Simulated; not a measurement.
## AgBr: electronic free energy of the static lattice less the lowest against volume, fitted and tested on a withheld row

The database entry behind the starting cell differs from later determinations by our own check (about 0.6 % short of the room-temperature cell), so it need not match the best structure at ambient conditions.

System: AgBr, 1 Ag and 1 Br in the cell, space group Fm-3m. From the study “AgBr: band edges against volume”.

Method: DFT LDA, scalar-relativistic, plane waves, PAW. Settings shared by all rows: cutoff 420 eV, 10×10×10 k-mesh, Gaussian occupations, smearing width 0.02 eV. A parabola through the 4 points from -3.2 to 4.6 GPa with the conduction minimum at Γ gives a gap of 0.38 eV and a slope of 4 meV/GPa at zero pressure. Semilocal functionals usually give gaps that are too small, and light masses that are too light along with them. Spin–orbit coupling is left out, which can shift and split bands of the heavier elements.

Each row is one run; the cell is scaled evenly and the fractional positions agree within 0.0002.

Computed values, one withheld (times on 4 threads of Arm Neoverse V1, shared host):

```
volume (Å³/atom)  electronic free energy of the static lattice less the lowest (meV/atom)    time
          18.498                                                                    132.1  0.74 s
          19.586                                                                     49.9  0.73 s
          20.456                                                                        ?  0.75 s
          21.109                                                                      0.5  0.77 s
          22.415                                                                      0.0  0.76 s
          23.068                                                                     10.1  0.98 s
```

Q: Choose a law, fit it, and give the withheld electronic free energy of the static lattice less the lowest (volume = 20.456 Å³/atom).

**Law.** Energy against volume follows the Birch–Murnaghan form, which is a polynomial in the Eulerian strain: second order (which fixes B′ at 4), a parabola in t = (V/21.109)^(−2/3) − 1. In symbols, E = c0 + c1 t + c2 t², with electronic free energy of the static lattice less the lowest in meV/atom.

**Fit.** Least squares on 5 rows gives c0 = 0.02999, c1 = 437.034 and c2 = 10806.9.

```
volume (Å³/atom)          t  computed     fit  computed − fit
          18.498   0.092015     132.1  131.74            0.36
          19.586    0.05119      49.9   50.72           -0.82
          21.109          0       0.5    0.03            0.47
          22.415   -0.03923       0.0   -0.48            0.48
          23.068  -0.057448      10.1   10.59           -0.49
```

The slope vanishes at t = -0.02022, so the minimum lies at V = 21.109 × (1 + t)^(−3/2) = 21.77 Å³/atom. There B = V d²E/dV² = (4/9)(1 + t)² (d²E/dt²) / V = 67.9 GPa.

**Prediction.** At volume = 20.456 Å³/atom, t = 0.02117, so the law predicts 14.13 meV/atom. The computed value is 14.0 meV/atom, 0.13 below the prediction. The row lies between fitted rows, so this is an interpolation. The miss is smaller than the rms residual of the fit, 0.55.

[Launcher and loader lines and one remark on files are left out of these logs.]

[Logs are printed without paths, hosts, clocks, repeated set-up lines and the standing remarks that a program may print on its own settings, such as how far it seeks lower states.]

[Hosts, paths, dates, database ids (printed as entryN), source tags and the programs' standing remarks are cut or masked in the printed files.]
